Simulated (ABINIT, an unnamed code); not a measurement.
# Excitons of MgH2O2 (C2): kernels and approximations, part 3 of 3

Aim: follow the lowest exciton of MgH2O2 (C2) as the mesh is refined.

ABINIT 10.8.3 and the unnamed code; LDA and many-body steps on it, plane waves. Known limits of the many-body steps: not at the basis limit; coarse k mesh; bindings not settled in the k mesh.

So far. Step 12 (Empty states on the mesh, 8×8×4 mesh, 29 bands): On this mesh the gap is 4.088 eV.

## Step 13: Denser, shifted k mesh (8×8×4)

This step: Bethe-Salpeter equation on LDA with a scissors shift, plane waves, norm-conserving pseudopotentials.

The input, run.abi:

```
acell 3*1.0 Angstrom
rprim 
  2.757685000000 -1.585117000000 -0.000000000000
  2.757685000000 1.585117000000 0.000000000000
  -0.421957000000 0.000000000000 4.872083000000
ntypat 3
znucl 12 1 8
natom 5
typat 1 2 2 3 3
xred 
  0.969525000000 0.030475000000 0.000000000000
  0.192992000000 0.412424000000 0.592471000000
  0.587576000000 0.807008000000 0.407529000000
  0.283862000000 0.341340000000 0.784642000000
  0.658660000000 0.716138000000 0.215358000000
pp_dirpath "pseudos"
pseudos "Mg.upf, H.upf, O.upf"
ecut 38
ngkpt 8 8 4
nshiftk 1
shiftk 0.11 0.21 0.31
kptopt 3
chksymbreak 0
istwfk *1
occopt 1
irdwfk 1
optdriver 99
bs_calctype 1
mbpt_sciss 2.898 eV
bs_loband 7
nband 14
bs_exchange_term 1
bs_coulomb_term 21
bs_coupling 0
bs_algorithm 2
bs_freq_mesh 0 13 0.1 eV
zcut 0.15 eV
ecuteps 3
ecutwfn 19
inclvkb 2
mdf_epsinf 2.66
irdden 1
bs_haydock_niter 300
bs_haydock_tol -0.02 0
indata_prefix "in"
outdata_prefix "out"
tmpdata_prefix "tmp"
```

The run is started by

```sh
$ OMP_NUM_THREADS=1 mpirun -n 4 abinit run.abi > log
```

Numbers of over 12 decimals in the logs are rounded to 6 here.

Output:

```text
.Version 10.8.3 of ABINIT. v10.8.2 released Aug 2026.

 Symmetries : space group C2 (#  5); Bravais mC (1-face-center monocl.)
[... echo of the input left out ...]
== DATASET  1 ==================================================================
-   mpi_nproc: 4, omp_nthreads: 1 (-1 if OMP is not activated)

--- !DatasetInfo
iteration_state: {dtset: 1, }
dimensions: {natom: 5, nkpt: 256, mband: 14, nsppol: 1, nspinor: 1, nspden: 1, mpw: 1151, }
cutoff_energies: {ecut:  19.0, pawecutdg:  -1.0, }
[...]
0.1000   1.9232   0.0005   1.6813   0.0002   1.8608   0.0004
   0.2000   1.9237   0.0010   1.6814   0.0003   1.8612   0.0008
[...]
0.8000   1.9337   0.0041   1.6848   0.0014   1.8689   0.0031
   0.9000   1.9365   0.0046   1.6858   0.0016   1.8711   0.0035

== END DATASET(S) ==============================================================
================================================================================

 -outvars: echo values of variables after computation  --------
           etotal      0.0000000000E+00
            nband          14
             nkpt         256
          spgroup           5
 [... the other variables as echoed above ...]

 Calculation completed.
```

Numbers from this step:

| Item | Value |
| --- | --- |
| direct gap of the transition levels | 6.986 eV |
| transitions in the window | 3072 |
| Coulomb term of one mesh cell | 0.6929 eV |

The ε₂ has structure finer than the step of the table below, so its rows give means over 0.5 eV, whole bins alone (the curve runs from 0 to 13 eV). Peaks (eV: height): BSE 6.10: 3.72, 9.30: 1.76, 10.20: 2.03; no electron-hole interaction 12.50: 2.09; Kohn-Sham, no shift 9.60: 2.09.

Mean over the three Cartesian directions of q; broadening 0.15 eV; transition window only. Limits: finite bands, cutoff and mesh; exciton not shown settled in the k mesh. ε₂ against photon energy; means over each step:

```csv
photon energy (eV),BSE,no electron-hole interaction,"Kohn-Sham, no shift"
0.5,0.00190,8.4e-4,0.00246
1.0,0.00391,0.00171,0.00516
1.5,0.00616,0.00264,0.00833
2.0,0.00886,0.00366,0.0125
2.5,0.0123,0.00480,0.0185
3.0,0.0169,0.00616,0.0292
3.5,0.0238,0.00780,0.0579
4.0,0.0349,0.00989,0.241
4.5,0.0562,0.0126,0.486
5.0,0.109,0.0166,0.709
5.5,0.360,0.0229,0.782
6.0,2.35,0.0350,0.983
6.5,1.52,0.0747,0.874
7.0,0.961,0.300,1.07
7.5,0.841,0.548,1.13
8.0,0.716,0.708,1.22
8.5,0.793,0.833,1.62
9.0,1.30,0.988,1.61
9.5,1.43,0.881,1.96
10.0,1.70,1.12,1.88
10.5,1.83,1.10,1.82
11.0,1.51,1.31,1.82
11.5,1.40,1.63,1.34
12.0,1.25,1.64,1.01
12.5,1.22,2.02,0.787
```

## Step 14: Window without empty bands

run.abi: that of step 13 with these lines changed.

```diff
@@ -18,6 +18,6 @@
 ecut 38
-ngkpt 8 8 4
+ngkpt 4 4 2
 nshiftk 1
-shiftk 0.11 0.21 0.31
-kptopt 3
+shiftk 0 0 0
+kptopt 1
 chksymbreak 0
@@ -29,17 +29,14 @@
 mbpt_sciss 2.898 eV
-bs_loband 7
-nband 14
+bs_loband 9
+nband 12
 bs_exchange_term 1
-bs_coulomb_term 21
+bs_coulomb_term 11
 bs_coupling 0
-bs_algorithm 2
-bs_freq_mesh 0 13 0.1 eV
+bs_algorithm 1
+bs_freq_mesh 0 10 0.1 eV
 zcut 0.15 eV
-ecuteps 3
+ecuteps 4
 ecutwfn 19
 inclvkb 2
-mdf_epsinf 2.66
-irdden 1
-bs_haydock_niter 300
-bs_haydock_tol -0.02 0
+irdscr 1
 indata_prefix "in"
```

Output:

```text
.Version 10.8.3 of ABINIT. v10.8.2 released Aug 2026.

 Symmetries : space group C2 (#  5); Bravais mC (1-face-center monocl.)
================================================================================
 Values of the parameters that define the memory need of the present run
     intxc =       0    ionmov =       0      iscf =       7    lmnmax =       5
     lnmax =       5     mgfft =      40  mpssoang =       3    mqgrid =    3001
     natom =       5  nloc_mem =       1    nspden =       1   nspinor =       1
    nsppol =       1      nsym =       2    n1xccc =    2501    ntypat =       3
    occopt =       1   xclevel =       1
-    mband =          12        mffmem =           1         mkmem =           4
       mpw =        1148          nfft =       23040          nkpt =          14
================================================================================
  Rough estimation (10% accuracy) of disk space for files :
================================================================================

--------------------------------------------------------------------------------
------------- Echo of variables that govern the present computation ------------
--------------------------------------------------------------------------------
 -outvars: echo values of preprocessed input variables --------
            acell      1.8897261259E+00  1.8897261259E+00  1.8897261259E+00 Bohr

     bs_algorithm           1
     bs_freq_mesh      0.00000000E+00  3.67493222E-01  3.67493222E-03 Hartree
        bs_loband           9
      chksymbreak           0
             ecut      1.90000000E+01 Hartree
          ecuteps      4.00000000E+00 Hartree
          ecutwfn      1.90000000E+01 Hartree
-          fftalg         312
           irdscr           1
[...]
12 -1012 1 -1 1180                            pspcod,pspxc,lmax,lloc,mmax
     nproj     2     1     0
  pspatm : epsatm=    0.35439867
         --- l  ekb(1:nproj) -->
[...]
1   -0.275071
 pspatm: atomic psp has been read  and splines computed

- O Generated using ONCVPSP code by D. R. Hamann
-  8.00000   6.00000  201201                  znucl, zion, pspdat
12 -1012 2 -1 926                             pspcod,pspxc,lmax,lloc,mmax
     nproj     2     2     1
  pspatm : epsatm=    6.27558587
         --- l  ekb(1:nproj) -->
             0    6.026028    0.816167
             1   -4.798959   -1.172522
             2   -1.033686
 pspatm: atomic psp has been read  and splines computed

   5.39889462E+02                                ecore*ucvol(ha*bohr**3)
--------------------------------------------------------------------------------

 ==== K-mesh for the wavefunctions ====
 Number of points in the irreducible wedge :    14
 Reduced coordinates and weights :

     1)     0.00000000E+00  0.00000000E+00  0.00000000E+00       0.03125
     2)     2.50000000E-01  0.00000000E+00  0.00000000E+00       0.12500
     3)     5.00000000E-01  0.00000000E+00  0.00000000E+00       0.06250
[...]
Together with  2 symmetry operations and time-reversal symmetry
 yields    32 points in the full Brillouin Zone.

 ==== Q-mesh for the screening function ====
 Number of points in the irreducible wedge :    14
 Reduced coordinates and weights :

[...]
13)    -2.50000000E-01  2.50000000E-01  5.00000000E-01       0.06250
    14)     5.00000000E-01  5.00000000E-01  5.00000000E-01       0.03125

 Together with  2 symmetry operations and time-reversal symmetry
 yields    32 points in the full Brillouin Zone.

--- !ERROR
message: |
    BSp%nbnds cannot be smaller than homo
    while BSp%nbnds = 12 and Dtset%nelect =    24.00

--- !ERROR
message: |
    BSp%nbnds cannot be smaller than homo
    while BSp%nbnds = 12 and Dtset%nelect =    24.00

--- from the log ---
BSp%nbnds cannot be smaller than homo
    while BSp%nbnds = 12 and Dtset%nelect =    24.00
```

The run stopped with an error.

The program's words: BSp%nbnds cannot be smaller than homo while BSp%nbnds = 12 and Dtset%nelect =    24.00

The fault put into this input: window without empty bands.

## Step 15: The runs together

```csv
run,mesh,transitions,broadening (eV),direct gap (eV),lowest state (eV),binding (eV),mesh cell's term (eV),tallest peak (eV),height
excitons,4×4×2,320,0.15,6.866,5.424,1.442,1.419,5.40,3.06
triplet (no exchange term),4×4×2,256,0.15,6.866,5.368,1.498,1.419,-,-
beyond Tamm-Dancoff,4×4×2,256,0.15,6.866,5.420,1.446,1.419,5.40,3.02
model screening,4×4×2,320,0.15,6.866,-,-,1.386,5.50,3.14
"denser, shifted k mesh (6×6×4)",6×6×4,1728,0.15,7.007,-,-,0.839,6.00,3.45
"denser, shifted k mesh (8×8×4)",8×8×4,3072,0.15,6.986,-,-,0.693,6.10,3.72
```

## Step 16: Outcome

- excitons: lowest state 5.424 eV (not settled in the k mesh)
- triplet (no exchange term): lowest state 5.368 eV (not settled in the k mesh)
- beyond Tamm-Dancoff: lowest state 5.420 eV (not settled in the k mesh)
- model screening: tallest peak 5.5 eV
- denser, shifted k mesh (6×6×4): tallest peak 6.0 eV
- denser, shifted k mesh (8×8×4): tallest peak 6.1 eV

In words: On the 4×4×2 mesh the lowest exciton lies at 5.424 eV, 1.442 eV below the direct gap; one cell of the mesh carries a screened Coulomb term of 1.42 eV by a cubic estimate, rough for this lattice, so this binding is not shown settled. Triplet (no exchange term), against «excitons (4×4×2)»: the lowest state moves by −0.056 eV (keys changed: bs_loband, bs_exchange_term and bs_freq_mesh). Triplets are dark. Beyond Tamm-Dancoff, against «excitons (4×4×2)»: the lowest state stays within 0.01 eV (keys changed: bs_loband, bs_coupling and bs_freq_mesh). Model screening, against «excitons (4×4×2)»: the tallest peak goes from 5.40 eV to 5.50 eV (keys changed: bs_coulomb_term, bs_algorithm, irdscr, mdf_epsinf, irdden, bs_haydock_niter and bs_haydock_tol). Denser, shifted k mesh (6×6×4), against «model screening (4×4×2)»: the tallest peak goes from 5.50 eV to 6.00 eV (keys changed: ngkpt, shiftk, kptopt, bs_loband, ecuteps and the band window). Denser, shifted k mesh (8×8×4), against «denser, shifted k mesh (6×6×4)»: the tallest peak goes from 6.00 eV to 6.10 eV (keys changed: ngkpt). For «beyond Tamm-Dancoff» the program prints the energy to 0.01 eV alone, so further digits and smaller shifts mean nothing. A rigid shift treats all transitions alike. In the G0W0 table the openings from the upper filled bands to the empty bands at the same k run from +2.90 to +3.08 eV (median +2.99), where the shift is +2.90 eV, so peaks stand off by such differences. Lines within a few meV of each other can be one level split by numerical noise, or distinct levels. Screening is static and electronic alone, and only transitions inside the band window count. The 4×4×2 mesh is coarse for this cell, which bears on the long-range parts of exchange and screening.

[Paths, hosts, dates, memory and timing lines, banners, echoed tables and standing remarks are left out of the program output.]

[Logs are printed without paths, hosts, clocks, repeated set-up lines and the standing remarks that a program may print on its own settings, such as how far it seeks lower states.]

[Runs of the session that timed out or met a known fault of the program may be left out.]

[Hosts, paths, dates, database ids (printed as entryN), source tags and the programs' standing remarks are cut or masked in the printed files.]

[G0W0 gaps are taken among the corrected bands and points alone; a level outside them can change the order at an edge.]

[Where the unnamed code stands beside ABINIT at settings called matched, ABINIT's density can come from a denser mesh and the files from another edition; pairs whose starting gaps differed by over 0.03 eV were left out, so agreement reads better than it is.]
